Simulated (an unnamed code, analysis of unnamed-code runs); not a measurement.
**The antisite S_Zn in Al2ZnS4 (Fd-3m) at charge +1**

Aim: the structure, spin and electronic states of S_Zn in Al2ZnS4 (Fd-3m) with charge +1. The model is a cell of 56 host atoms with 1 Zn taken out and 1 S put in.

Method: plane-wave PAW DFT, PBEsol; relaxation and single points of a defect supercell at fixed charge in a uniform background, in the unnamed code.

**1. The structure**

The cell holds 56 atoms: 16 Al, 7 Zn and 33 S. Cell: a = 9.974 Å, b = 9.974 Å, c = 9.974 Å, α = 90.0°, β = 90.0°, γ = 90.0°. It derives from Al2ZnS4 (space group Fd-3m). Nearest the centre at fractional (0.750, 0.750, 0.250): S20 at 0.00 Å, S56 at 2.32 Å, S52 at 2.32 Å, S28 at 2.32 Å, S36 at 2.32 Å, Al15 at 4.13 Å, Al2 at 4.13 Å, Al3 at 4.13 Å. The cell carries charge +1.

Known beforehand: the electronic dielectric constant, 6.54, and the static one, 11.03, from a response run on this crystal (DFPT, PBEsol) at that run's own cell.

The cell's shortest repeat is 10.0 Å.

The run is spin-polarised, with the moment locked to 1 μB.

**2. Geometry, PBEsol**

Random displacements of about 0.05 Å break the site symmetry at the start, so that the relaxation can reach a distorted minimum if there is one. Forces are taken at the zone centre alone. The cell holds 1 electron fewer than the neutral one, with a uniform background that keeps it neutral on the whole. The electron count is odd, so at least one spin is unpaired; this run locks the moment at 1 μB.

The input, qp1_M1.relax_smeared/input.yaml:

```yaml
crystal:
  lattice:
    - [9.97351626, 0.0, 0.0]
    - [0.0, 9.97351626, 0.0]
    - [0.0, 0.0, 9.97351626]
  atoms:
    - { symbol: Al, position: [0.375, 0.375, 0.625] }
    - { symbol: Al, position: [0.375, 0.875, 0.125] }
    - { symbol: Al, position: [0.875, 0.375, 0.125] }
    - { symbol: Al, position: [0.875, 0.875, 0.625] }
    - { symbol: Al, position: [0.375, 0.125, 0.875] }
    - { symbol: Al, position: [0.375, 0.625, 0.375] }
    - { symbol: Al, position: [0.875, 0.125, 0.375] }
    - { symbol: Al, position: [0.875, 0.625, 0.875] }
    - { symbol: Al, position: [0.125, 0.125, 0.625] }
    - { symbol: Al, position: [0.125, 0.625, 0.125] }
    - { symbol: Al, position: [0.625, 0.125, 0.125] }
    - { symbol: Al, position: [0.625, 0.625, 0.625] }
    - { symbol: Al, position: [0.125, 0.375, 0.875] }
    - { symbol: Al, position: [0.125, 0.875, 0.375] }
    - { symbol: Al, position: [0.625, 0.375, 0.375] }
    - { symbol: Al, position: [0.625, 0.875, 0.875] }
    - { symbol: Zn, position: [0.25, 0.25, 0.25] }
    - { symbol: Zn, position: [0.25, 0.75, 0.75] }
    - { symbol: Zn, position: [0.75, 0.25, 0.75] }
    - { symbol: S, position: [0.75, 0.75, 0.25] }
    - { symbol: Zn, position: [0.0, 0.0, 0.0] }
    - { symbol: Zn, position: [0.0, 0.5, 0.5] }
    - { symbol: Zn, position: [0.5, 0.0, 0.5] }
    - { symbol: Zn, position: [0.5, 0.5, 0.0] }
    - { symbol: S, position: [0.38407402, 0.11592598, 0.11592598] }
    - { symbol: S, position: [0.38407402, 0.61592598, 0.61592598] }
    - { symbol: S, position: [0.88407402, 0.11592598, 0.61592598] }
    - { symbol: S, position: [0.88407402, 0.61592598, 0.11592598] }
    - { symbol: S, position: [0.36592598, 0.36592598, 0.86592598] }
    - { symbol: S, position: [0.36592598, 0.86592598, 0.36592598] }
    - { symbol: S, position: [0.86592598, 0.36592598, 0.36592598] }
    - { symbol: S, position: [0.86592598, 0.86592598, 0.86592598] }
    - { symbol: S, position: [0.38407402, 0.38407402, 0.38407402] }
    - { symbol: S, position: [0.38407402, 0.88407402, 0.88407402] }
    - { symbol: S, position: [0.88407402, 0.38407402, 0.88407402] }
    - { symbol: S, position: [0.88407402, 0.88407402, 0.38407402] }
    - { symbol: S, position: [0.36592598, 0.13407402, 0.63407402] }
    - { symbol: S, position: [0.36592598, 0.63407402, 0.13407402] }
    - { symbol: S, position: [0.86592598, 0.13407402, 0.13407402] }
    - { symbol: S, position: [0.86592598, 0.63407402, 0.63407402] }
    - { symbol: S, position: [0.13407402, 0.36592598, 0.63407402] }
    - { symbol: S, position: [0.13407402, 0.86592598, 0.13407402] }
    - { symbol: S, position: [0.63407402, 0.36592598, 0.13407402] }
    - { symbol: S, position: [0.63407402, 0.86592598, 0.63407402] }
    - { symbol: S, position: [0.13407402, 0.13407402, 0.86592598] }
    - { symbol: S, position: [0.13407402, 0.63407402, 0.36592598] }
    - { symbol: S, position: [0.63407402, 0.13407402, 0.36592598] }
    - { symbol: S, position: [0.63407402, 0.63407402, 0.86592598] }
    - { symbol: S, position: [0.11592598, 0.38407402, 0.11592598] }
    - { symbol: S, position: [0.11592598, 0.88407402, 0.61592598] }
    - { symbol: S, position: [0.61592598, 0.38407402, 0.61592598] }
    - { symbol: S, position: [0.61592598, 0.88407402, 0.11592598] }
    - { symbol: S, position: [0.11592598, 0.11592598, 0.38407402] }
    - { symbol: S, position: [0.11592598, 0.61592598, 0.88407402] }
    - { symbol: S, position: [0.61592598, 0.11592598, 0.88407402] }
    - { symbol: S, position: [0.61592598, 0.61592598, 0.38407402] }
  host:
    repeats: [1, 1, 1]
    atoms:
      - { symbol: Al, position: [0.375, 0.375, 0.625] }
      - { symbol: Al, position: [0.375, 0.875, 0.125] }
      # ... 54 more atoms of the perfect host
total_charge: 1
basis:
  ecutwfc: 420
  xc_grid: 2
hamiltonian:
  xc: pbesol
  pseudopotentials: { kind: paw, paw: { folder: soft_1 }, xc_functional: pbe }
kpoints:
  mp_grid: { grid: [1, 1, 1] }
magnetization:
  spin_polarized: true
  initial_magnetization: 1
  spin_locking: { lock_magnetization: hard }
scf:
  occupations: { method: fermi_dirac, width: 0.01 }
  max_iter: 60
output:
  forces: true
  charged_corrections:
    epsilon: 6.54
    static_epsilon: 11.03
    defect_position: [0.75, 0.75, 0.25]
relax:
  f_tol: 0.01
  max_steps: 80
  random_displacement: { amplitude: 0.05, seed: 9094 }
checkpoint:
  write: "../qp1_M1.relax_smeared.run"
  compress: false
  write_wavefunctions: true
  write_every: 100000
```

Command:

```
$ dft run input.yaml --threads 4 --pin off --max-ram 7536MiB --backend cpu --events-out ev --progress --plain --runs-dir out
```

Numbers of over 12 decimals in the logs are rounded to 6 here.

Output:

```text
[... repeated set-up lines and file paths are left out, and long positions are rounded to six places ...]
Engine: dft, aarch64-unknown-linux-gnu
Pseudopotentials: kind: paw
Pseudopotential: Al, paw, valence charge 3, recommended cutoff 420 eV (normal), soft_1/Al.paw
Pseudopotential: Zn, paw, valence charge 12, recommended cutoff 420 eV (normal), soft_1/Zn.paw
Pseudopotential: S, paw, valence charge 6, recommended cutoff 420 eV (normal), soft_1/S.paw
Functional definition: PBEsol
  exchange = pbesol_x
  correlation = pbesol_c
Crystal: 56 atoms, lattice volume = 992.076 Å³
Basis set: ecut = 420 eV, 19381 PW (Γ), exchange–correlation on 144×144×144 points (8 copies of the dense FFT grid, shifted against one another)
Bands: 221, of which v1, the nominal top of the filled ones, is band 165 counted from 1 (164 counted from 0)
Symmetry: 1 space group operations
k-points: 1
Non-local potential: Al, projectors of the file, l = 0: 2, l = 1: 2, l = 2: 1
Non-local potential: Zn, projectors of the file, l = 0: 2, l = 1: 2, l = 2: 3, l = 3: 1
Non-local potential: S, projectors of the file, l = 0: 2, l = 1: 2, l = 2: 1
PAW form: soft (Blöchl's): semilocal exchange-correlation on the pseudo side does not see the compensation charge
PAW frozen core: Al, regenerated for the run's functional, and the local potential with it (the file was generated under x = pbe(κ = 0.804, μ = 0.219515), c = pbe(β = 0.066725))
PAW frozen core: Zn, regenerated for the run's functional, and the local potential with it (the file was generated under x = pbe(κ = 0.804, μ = 0.219515), c = pbe(β = 0.066725))
PAW frozen core: S, regenerated for the run's functional, and the local potential with it (the file was generated under x = pbe(κ = 0.804, μ = 0.219515), c = pbe(β = 0.066725))
PAW one-centre angular grid: Al, 110 points (default); XC on 64 Gauss nodes
PAW one-centre angular grid: Zn, 590 points (default); XC on 64 Gauss nodes
PAW one-centre angular grid: S, 110 points (default); XC on 64 Gauss nodes
Initial density: superposition of atomic densities (chi_scale 0.1, normalization cell, long waves kept (reshape's long-wave potential 0.38 eV rms))
Starting moments: Σ|m| = 1 μB on 56 of 56 sites
Initial wavefunctions: pseudopotential atomic-orbital guess
Functional: x = pbesol(κ = 0.804, μ = 0.123457), c = pbesol(β = 0.046)
SCF iter   1: F=—  HF=-60634.191435 eV  |F-HF|=—  |Δ(HF+E_count)|=         —  Δρ=3.08e-2 (↑2.95e-2 ↓3.08e-2)  dr2=6.19e1  dr2_m=7.31e-3  M=1.000 μB ∫|m|=1.001 μB  β_m=0.30  ethr=3.10e-3  ⟨swp⟩=9.0  Hψ=2572  notcnv=0  defer=64
preconditioner: auto → Resta (q_TF=auto, 2.270 Å⁻¹)  ε∞=4.6  [insulator: Δε(μ)=0.034 eV  Ē_g=11.206 eV  σ=0.010 eV  W_gap=0.69  n_scr=178 (ndim 8)  ℏωp=21.4 eV  f_vac=0.000  D(μ)=30.13/eV (n_scr^D=202)  ε∞_Penn≈4.6]
spin=Collinear: Resta preconditioning applied to the charge; magnetization (m = ρ↑ − ρ↓) channel mixes plain (no charge-response kernel on spin).
SCF iter   2: F=—  HF=-60624.244708 eV  |F-HF|=—  |Δ(HF+E_count)|=    9.95e0  Δρ=1.68e-2 (↑1.58e-2 ↓1.68e-2)  dr2=1.43e1  dr2_m=4.87e-2  M=1.000 μB ∫|m|=1.011 μB  β_m=0.43  ethr=3.10e-3  ⟨swp⟩=4.0  Hψ=820  notcnv=0  defer=96
SCF iter   3: F=—  HF=-60620.953513 eV  |F-HF|=—  |Δ(HF+E_count)|=    3.29e0  Δρ=6.71e-3 (↑6.71e-3 ↓6.63e-3)  dr2=1.60e0  dr2_m=1.45e-2  M=1.000 μB ∫|m|=1.035 μB  β_m=0.57  ethr=3.10e-3  ⟨swp⟩=4.0  Hψ=836  notcnv=0  defer=100
SCF iter   4: F=—  HF=-60620.651192 eV  |F-HF|=—  |Δ(HF+E_count)|=   3.02e-1  Δρ=2.77e-3 (↑2.77e-3 ↓2.68e-3)  dr2=1.91e-1  dr2_m=1.80e-3  M=1.000 μB ∫|m|=1.072 μB  β_m=0.63  ethr=4.86e-4  ⟨swp⟩=3.0  Hψ=856  notcnv=0  defer=100
SCF iter   5: F=—  HF=-60620.657918 eV  |F-HF|=—  |Δ(HF+E_count)|=   6.73e-3  Δρ=6.46e-4 (↑6.46e-4 ↓5.83e-4)  dr2=1.85e-2  dr2_m=1.75e-4  M=1.000 μB ∫|m|=1.077 μB  β_m=0.68  ethr=5.82e-5  ⟨swp⟩=3.0  Hψ=629  notcnv=0  defer=100
SCF iter   6: F=—  HF=-60620.657536 eV  |F-HF|=—  |Δ(HF+E_count)|=   3.82e-4  Δρ=4.27e-4 (↑4.27e-4 ↓3.73e-4)  dr2=5.10e-3  dr2_m=1.06e-4  M=1.000 μB ∫|m|=1.084 μB  β_m=0.65  ethr=5.62e-6  ⟨swp⟩=3.0  Hψ=695  notcnv=0  defer=100
SCF iter   7: F=—  HF=-60620.657750 eV  |F-HF|=—  |Δ(HF+E_count)|=   2.14e-4  Δρ=3.05e-4 (↑3.05e-4 ↓1.38e-4)  dr2=2.06e-3  dr2_m=1.62e-4  M=1.000 μB ∫|m|=1.089 μB  β_m=0.65  ethr=1.55e-6  ⟨swp⟩=2.0  Hψ=787  notcnv=0  defer=100
SCF iter   8: F=—  HF=-60620.658791 eV  |F-HF|=—  |Δ(HF+E_count)|=   1.04e-3  Δρ=2.02e-4 (↑2.02e-4 ↓1.05e-4)  dr2=8.80e-4  dr2_m=6.63e-5  M=1.000 μB ∫|m|=1.088 μB  β_m=0.66  ethr=6.26e-7  ⟨swp⟩=2.0  Hψ=528  notcnv=0  defer=100
SCF iter   9: F=—  HF=-60620.658935 eV  |F-HF|=—  |Δ(HF+E_count)|=   1.44e-4  Δρ=5.82e-5 (↑5.82e-5 ↓4.23e-5)  dr2=1.45e-4  dr2_m=3.13e-6  M=1.000 μB ∫|m|=1.088 μB  β_m=0.64  ethr=2.67e-7  ⟨swp⟩=2.0  Hψ=624  notcnv=0  defer=100
SCF iter  10: F=—  HF=-60620.658974 eV  |F-HF|=—  |Δ(HF+E_count)|=   3.85e-5  Δρ=1.58e-5 (↑1.52e-5 ↓1.58e-5)  dr2=1.04e-5  dr2_m=1.23e-7  M=1.000 μB ∫|m|=1.089 μB  β_m=0.68  ethr=4.42e-8  ⟨swp⟩=2.0  Hψ=656  notcnv=0  defer=100
SCF iter  11: F=—  HF=-60620.658981 eV  |F-HF|=—  |Δ(HF+E_count)|=   7.27e-6  Δρ=1.14e-5 (↑1.14e-5 ↓1.07e-5)  dr2=2.92e-6  dr2_m=6.68e-8  M=1.000 μB ∫|m|=1.090 μB  β_m=0.67  ethr=7.60e-10  ⟨swp⟩=5.0  Hψ=1574  notcnv=0
SCF iter  12: F=—  HF=-60620.658982 eV  |F-HF|=—  |Δ(HF+E_count)|=   7.46e-7  Δρ=6.06e-6 (↑6.06e-6 ↓5.13e-6)  dr2=8.23e-7  dr2_m=4.02e-8  M=1.000 μB ∫|m|=1.090 μB  β_m=0.76  ethr=7.60e-10  ⟨swp⟩=4.0  Hψ=1294  notcnv=0
SCF iter  13: F=—  HF=-60620.658982 eV  |F-HF|=—  |Δ(HF+E_count)|=   3.38e-7  Δρ=2.69e-6 (↑2.69e-6 ↓1.55e-6)  dr2=2.09e-7  dr2_m=1.38e-8  M=1.000 μB ∫|m|=1.090 μB  β_m=0.74  ethr=2.50e-10  ⟨swp⟩=3.0  Hψ=1108  notcnv=0
SCF iter  14: F=-60620.658982 eV  HF=-60620.658982 eV  |F-HF|=4.76e-9  |Δ(HF+E_count)|=   1.62e-8  Δρ=1.26e-6 (↑1.26e-6 ↓7.07e-7)  dr2=3.20e-8  dr2_m=3.14e-9  M=1.000 μB ∫|m|=1.090 μB  ethr=6.36e-11  ⟨swp⟩=3.0  Hψ=965  notcnv=0
SCF 1 converged in 14 iterations: F = -60620.658982 eV  dr2 = 3.20e-8
  greatest PAW one-centre occupation: 0.983 electrons in one spin orbital (limit 2), on the Zn atom at site 21 (counted from 0), in its partial waves of l = 2
relax step   1: F+E_penalty+E_count = -60620.65898215 eV  Δ(F+E_penalty+E_count) = +0.000e0 eV  max|allowed force component| = 2.166e0 eV/Å  Δτ_max = 0.0000 Å  (14 SCF iters, dr2 threshold 2.50e-6 eV, accepted)
[... the SCF cycles and remarks between the steps are left out from here to the last step ...]
[...]
relax step   8: F+E_penalty+E_count = -60622.04032080 eV  Δ(F+E_penalty+E_count) = -2.213e-3 eV  max|allowed force component| = 5.193e-2 eV/Å  Δτ_max = 0.0222 Å  (7 SCF iters, dr2 threshold 1.78e-7 eV, accepted)
relax step   9: F+E_penalty+E_count = -60622.04325462 eV  Δ(F+E_penalty+E_count) = -2.934e-3 eV  max|allowed force component| = 6.441e-2 eV/Å  Δτ_max = 0.0740 Å  (8 SCF iters, dr2 threshold 6.76e-7 eV, accepted)
relax step  10: F+E_penalty+E_count = -60622.04465811 eV  Δ(F+E_penalty+E_count) = -1.403e-3 eV  max|allowed force component| = 3.650e-2 eV/Å  Δτ_max = 0.0213 Å  (6 SCF iters, dr2 threshold 4.15e-6 eV, accepted)
relax step  11: F+E_penalty+E_count = -60622.04314705 eV  Δ(F+E_penalty+E_count) = +1.511e-3 eV  max|allowed force component| = 5.134e-2 eV/Å  Δτ_max = 0.0287 Å  (7 SCF iters, dr2 threshold 4.28e-7 eV, rejected (line search))
SCF iter   1: F=—  HF=-60622.045903 eV  |F-HF|=—  |Δ(HF+E_count)|=         —  Δρ=3.66e-4 (↑3.66e-4 ↓3.50e-4)  dr2=6.08e-3  dr2_m=9.66e-5  M=1.000 μB ∫|m|=1.095 μB  β_m=0.30  ethr=1.17e-5  ⟨swp⟩=7.0  Hψ=1612  notcnv=0  defer=79
SCF iter   2: F=—  HF=-60622.045159 eV  |F-HF|=—  |Δ(HF+E_count)|=   7.44e-4  Δρ=2.58e-4 (↑2.58e-4 ↓2.46e-4)  dr2=1.99e-3  dr2_m=5.57e-5  M=1.000 μB ∫|m|=1.095 μB  β_m=0.52  ethr=1.85e-6  ⟨swp⟩=2.0  Hψ=512  notcnv=0  defer=89
SCF iter   3: F=—  HF=-60622.044841 eV  |F-HF|=—  |Δ(HF+E_count)|=   3.19e-4  Δρ=7.99e-5 (↑7.99e-5 ↓7.12e-5)  dr2=1.13e-4  dr2_m=8.86e-6  M=1.000 μB ∫|m|=1.095 μB  β_m=0.66  ethr=6.05e-7  ⟨swp⟩=2.0  Hψ=675  notcnv=0  defer=89
SCF iter   4: F=—  HF=-60622.044867 eV  |F-HF|=—  |Δ(HF+E_count)|=   2.59e-5  Δρ=1.49e-5 (↑1.49e-5 ↓1.37e-5)  dr2=7.33e-6  dr2_m=2.92e-7  M=1.000 μB ∫|m|=1.095 μB  β_m=0.70  ethr=3.42e-8  ⟨swp⟩=3.0  Hψ=673  notcnv=0  defer=89
SCF iter   5: F=—  HF=-60622.045470 eV  |F-HF|=—  |Δ(HF+E_count)|=   6.04e-4  Δρ=1.04e-5 (↑1.04e-5 ↓1.02e-5)  dr2=2.69e-6  dr2_m=3.65e-8  M=1.000 μB ∫|m|=1.095 μB  β_m=0.63  ethr=2.23e-9  ⟨swp⟩=2.0  Hψ=671  notcnv=0  defer=89
SCF iter   6: F=—  HF=-60622.045470 eV  |F-HF|=—  |Δ(HF+E_count)|=   5.15e-7  Δρ=2.95e-6 (↑2.95e-6 ↓2.88e-6)  dr2=3.50e-7  dr2_m=4.58e-9  M=1.000 μB ∫|m|=1.095 μB  β_m=0.68  ethr=8.19e-10  ⟨swp⟩=2.0  Hψ=638  notcnv=0  defer=89
iter 7 did not close the SCF: its close was put off for a magnetic moment that had not settled (scf_convergence_deferred on its scf_iter line)
SCF iter   7: F=-60622.045470 eV  HF=-60622.045470 eV  |F-HF|=2.17e-8  |Δ(HF+E_count)|=   1.23e-7  Δρ=9.56e-7 (↑8.93e-7 ↓9.56e-7)  dr2=4.81e-8  dr2_m=6.11e-10  M=1.000 μB ∫|m|=1.095 μB  β_m=0.77  ethr=3.04e-11  ⟨swp⟩=4.0  Hψ=1437  notcnv=0
SCF iter   8: F=-60622.045470 eV  HF=-60622.045470 eV  |F-HF|=1.44e-9  |Δ(HF+E_count)|=   3.20e-8  Δρ=3.39e-7 (↑3.36e-7 ↓3.39e-7)  dr2=7.55e-9  dr2_m=8.79e-11  M=1.000 μB ∫|m|=1.095 μB  ethr=1.46e-11  ⟨swp⟩=2.0  Hψ=1124  notcnv=0
SCF 12 converged in 8 iterations: F = -60622.045470 eV  dr2 = 7.55e-9
relax step  12: F+E_penalty+E_count = -60622.04546975 eV  Δ(F+E_penalty+E_count) = -8.116e-4 eV  max|allowed force component| = 2.486e-3 eV/Å  Δτ_max = 0.0068 Å  (8 SCF iters, accepted)
NSCF: frozen V_eff on 1 k-points
the band table was solved once a step of the walk had ended and its energy, with any forces and stress, was formed, with the checks that follow a solve (2211 applications of the Hamiltonian). They found nothing against the state; [...]
SCF converged after 8 iterations
Stability checked in part: among states of this total moment the steps that led to this state did not find it unstable. No probe was made; neither looks for a lower state of another moment (fixed_total_moment; see scf.lower_state_search)
Magnetization: 1.0000 μB (165.0000 up, 164.0000 down)
Absolute magnetization: 1.0941 μB (∫|ρ↑−ρ↓|, with the PAW one-centre terms)
Spin contamination: 0.0019 ħ² per cell (⟨S²⟩ above its minimum at these occupations)
Per-site moments (μB) at R_I (Å): [(4.463632463235291e-5, 0.990989), (9.253316472742161e-5, 0.975047), (8.709606953320334e-5, 0.975131), [... 53 left out ...]
Free energy (F): -60622.045470 eV
Harris-Foulkes:  -60622.045470 eV  (|F-HF|=1.44e-9)
Internal energy: -60622.045470 eV  (E = F + TS)
E sigma→0 (E₀):  -60622.045470 eV
Fermi energy:    6.574132 (↑ 7.200212, ↓ 6.477504) eV
--- Per-component energies (eV) ---
  E_band       = 289.389025
  E_kinetic    = 4947.412646
  E_local      = -20132.184866  (includes V_loc(G=0)·N_el)
  E_nonlocal   = 7031.329363
  E_hartree    = 7667.842221
  E_xc         = -4071.000063
  E_vxc        = -3587.031178  (∫ρ·V_xc dr)
  E_paw        = -39867.081730  (= ΣΔE_a)
  E_vpaw       = -3305.820227  (= ΣTr[D̂ρ^β])
  E_aug_tail   = -0.001681  (compensation charges beyond the density's cutoff)
  E_ewald      = -16206.293404
  E_core_change = 7.932045  (= ΣΔE_core)
  E_smearing   = -0.000000  (= −TS)
  E_closure    = 0.000000  (closes the sum)
  E_deformation_potential = 13.377117  (in the stress; not in F)
  Σ components = -60622.045470   (vs F -60622.045470, Δ=0.00e0)
--- Forces (eV/Å), atoms counted from 1 ---
  atom   1  Al    -0.00016026    -0.00149379     0.00030195
  atom   2  Al    -0.00034581     0.00113548    -0.00051654
  atom   3  Al     0.00031113     0.00015327    -0.00022064
  [... 4 atoms left out ...]
  atom   8  Al     0.00060893    -0.00021804     0.00050311
  [... 6 atoms left out ...]
  atom  15  Al     0.00159245     0.00153659     0.00006104
  atom  16  Al     0.00072394     0.00008979     0.00073335
  [... 3 atoms left out ...]
  atom  20  S      0.00022313     0.00155574     0.00127156
  [... 7 atoms left out ...]
  atom  28  S      0.00081333     0.00022573    -0.00003184
  [... 7 atoms left out ...]
  atom  36  S     -0.00006442    -0.00011916    -0.00038105
  [... 15 atoms left out ...]
  atom  52  S      0.00104673     0.00174340    -0.00103904
  [... 3 atoms left out ...]
  atom  56  S      0.00005899    -0.00159458     0.00248552
  max |Σ_I F_I| component: 3.61e-5 eV/Å
--- Charged-cell corrections in eV (Makov–Payne, q = +1.000 e, ε = 11.030) ---
  F (periodic)     = -60622.045470  (uncorrected; the corrections below are reported, never added to it)
  E_corr1          = +0.185696  (monopole, q²α_M/2εL)
  F Makov-Payne    = -60621.859774  (F + E_corr1; no measured alignment; for a localised charge, not one spread in a band: unchecked)
  no potential alignment in this run, which stands beside a crystal: run the host's input off dft write-host-input, and read the two finished runs by dft place-levels (neither reads a slab, a wire or a sheet, whose cell leaves a vacuum)
--- Band table (eV) ---
  k-point 0 ↑: bands = ["-8.6882", "-7.5193", "-7.1185", "-7.1152", [... 213 left out ...] "13.4713", "13.4716", "13.5482", "13.5490"]
  k-point 0 ↓: bands = ["-8.5304", "-7.4861", "-7.0965", "-7.0932", [... 213 left out ...] "13.4868", "13.4884", "13.5512", "13.5629"]
--- Relaxed structure (12 steps of the walk, 11 accepted, 0 SCFs on fresh bases) ---
  F+E_penalty+E_count = -60622.04546975 eV   max|allowed force component| = 2.486e-3 eV/Å
  atoms:
    - { symbol: Al, position: [0.375687, 0.375752, 0.625373] }
    - { symbol: Al, position: [0.368575, 0.875923, 0.124854] }
    - { symbol: Al, position: [0.875917, 0.368694, 0.124825] }
    [... 4 atoms left out ...]
    - { symbol: Al, position: [0.875898, 0.624219, 0.869378] }
    [... 6 atoms left out ...]
    - { symbol: Al, position: [0.624198, 0.368660, 0.376468] }
    - { symbol: Al, position: [0.624178, 0.875903, 0.869376] }
    [... 3 atoms left out ...]
    - { symbol: S, position: [0.724446, 0.724614, 0.225452] }
    [... 7 atoms left out ...]
    - { symbol: S, position: [0.889113, 0.611963, 0.112727] }
    [... 7 atoms left out ...]
    - { symbol: S, position: [0.890711, 0.890796, 0.391430] }
    [... 15 atoms left out ...]
    - { symbol: S, position: [0.611933, 0.889041, 0.112893] }
    [... 3 atoms left out ...]
    - { symbol: S, position: [0.612143, 0.612328, 0.389506] }
```

Wall time 2.2 min (4 threads of Arm Neoverse V2, shared host); peak memory 1.5 GiB.

Step by step:

```
step  energy less that of the first step (eV)  largest force component (eV/Å)
   1                                   0.0000                          2.1662
   2                                  -0.9722                          1.1480
   3                                  -1.2180                          0.3161
   4                                  -1.3219                          0.2226
   5                                  -1.3399                          0.3314
   6                                  -1.3747                          0.0940
   7                                  -1.3791                          0.0471
   8                                  -1.3813                          0.0519
   9                                  -1.3843                          0.0644
  10                                  -1.3857                          0.0365
  11                                  -1.3842                          0.0513
  12                                  -1.3865                          0.0025
```

Relaxation step 11 was tried and not accepted.

The atoms that moved most (Å, from the sites as typed, ahead of the random displacement, the mean shift of all atoms taken out):

```
atom      dx      dy      dz  length
 S20  -0.255  -0.254  -0.252   0.440
 S36   0.066   0.066   0.066   0.114
Al12   0.017   0.017   0.078   0.082
Al11   0.016   0.077   0.016   0.081
Al10   0.077   0.016   0.016   0.080
 S28   0.050  -0.040  -0.039   0.075
 S52  -0.040   0.049  -0.037   0.073
 S56  -0.038  -0.037   0.047   0.071
```

The largest force component ends at 0.0025 eV/Å, within the tolerance of 0.01 eV/Å. The energy fell by 1.39 eV, counted from the randomly displaced start.

Neighbours of S20 at the end:

```
atom  distance (Å)
 S56         2.277
 S52         2.282
 S28         2.285
 S36         2.870
 S38         3.762
 S43         3.762
 S48         3.763
Zn24         3.901
```

(Part 1 of 2 ends here.)

[Logs are printed without paths, hosts, clocks, repeated set-up lines and the standing remarks that a program may print on its own settings, such as how far it seeks lower states.]

[Hosts, paths, dates, database ids (printed as entryN), source tags and the programs' standing remarks are cut or masked in the printed files.]

[A defect's name tells the site on which it was built; relaxed atoms can leave that site.]

[For some hosts the program warned that the k-mesh of the response run may be too coarse for force constants and the static dielectric constant; such warnings are not shown here.]
